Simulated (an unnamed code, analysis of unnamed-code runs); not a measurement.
Records of electronic-structure calculations.

```cif
data_ba8zn4f23
_symmetry_space_group_name_H-M 'P 1'
_symmetry_Int_Tables_number 1
_cell_length_a 8.2140
_cell_length_b 8.2140
_cell_length_c 8.4449
_cell_angle_alpha 104.074
_cell_angle_beta 104.074
_cell_angle_gamma 90.000
_cell_volume 535.03
loop_
_atom_site_label
_atom_site_type_symbol
_atom_site_fract_x
_atom_site_fract_y
_atom_site_fract_z
_atom_site_occupancy
Ba1 Ba 0.42122 0.42164 0.71146 1
Ba2 Ba 0.07472 0.07909 0.30126 1
Zn3 Zn 0.25196 0.24984 0.00622 1
F4 F 0.36448 0.30609 0.25008 1
F5 F 0.16206 0.19567 0.75957 1
F6 F 0.19769 0.00119 0.00678 1
F7 F 0.12528 0.37461 0.49228 1
F8 F 0.38144 0.13075 0.50625 1
F9 F 0.01151 0.29737 0.05220 1
Ba10 Ba 0.42365 0.91686 0.69621 1
Ba11 Ba 0.07538 0.58483 0.30465 1
Zn12 Zn 0.24802 0.75111 0.00030 1
F13 F 0.30923 0.81099 0.24878 1
F14 F 0.18737 0.69249 0.75226 1
F15 F 0.30009 0.50097 0.00181 1
F16 F 0.12768 0.88191 0.50151 1
F17 F 0.37801 0.61362 0.50012 1
F18 F 0.99890 0.69298 0.99645 1
Ba19 Ba 0.93563 0.42994 0.70160 1
Ba20 Ba 0.57292 0.06184 0.29520 1
Zn21 Zn 0.74680 0.25211 0.00070 1
F22 F 0.76107 0.30038 0.24689 1
F23 F 0.70667 0.23530 0.75441 1
F24 F 0.78504 0.99215 0.96789 1
F25 F 0.68243 0.64407 0.74714 1
F26 F 0.86784 0.13140 0.49651 1
F27 F 0.48678 0.19522 0.95382 1
Ba28 Ba 0.92745 0.93019 0.69569 1
Ba29 Ba 0.57230 0.57976 0.29713 1
Zn30 Zn 0.74884 0.74693 0.99408 1
F31 F 0.81789 0.82546 0.24254 1
F32 F 0.70145 0.50772 0.02500 1
F33 F 0.62716 0.87547 0.50748 1
F34 F 0.87029 0.62312 0.49676 1
F35 F 0.49809 0.80344 0.99716 1
_calc_subject 'A hop of F in Ba2ZnF6 (I4/mmm), charge 0'
_calc_method 'plane-wave PAW DFT, PBEsol; relaxation of all atoms of a defect supercell (and 1 further level or step)'
_calc_program 'unnamed code'
_calc_settings_of_one_run 'cutoff 420 eV, 1×1×1 k-mesh, hop length ideal 2.9028 Å'
_calc_cost '3 runs, 10 min in all on 4 threads of Intel Xeon Platinum 8259CL at 2.50GHz (Skylake/Cascade Lake), shared host (the runs of this entry)'
_calc_notes 'The run is spin-polarised, with a total moment of 1.00 μB a cell (absolute 1.07). One k-point samples the zone, so gaps and level spacings can miss the band edges. What this leaves open: sampling at the zone centre alone can move energies of charged and open-shell states by tenths of an eV or more in cells of this size; periodic copies of the defect are only 8.2 Å apart; PBEsol makes the gap too small and tends to spread out bound carriers; spin–orbit coupling, which can matter with heavy atoms, is left out.'
_calc_barrier_forward '0.62 eV'
_calc_barrier_backward '0.23 eV'
_calc_end_less_start '0.39 eV'
_calc_hop_length '2.49 Å'
_calc_band_iterations_as_the_log_counts_them '16'
```

[Logs are printed without paths, hosts, clocks, repeated set-up lines and the standing remarks that a program may print on its own settings, such as how far it seeks lower states.]

[Hosts, paths, dates, database ids (printed as entryN), source tags and the programs' standing remarks are cut or masked in the printed files.]
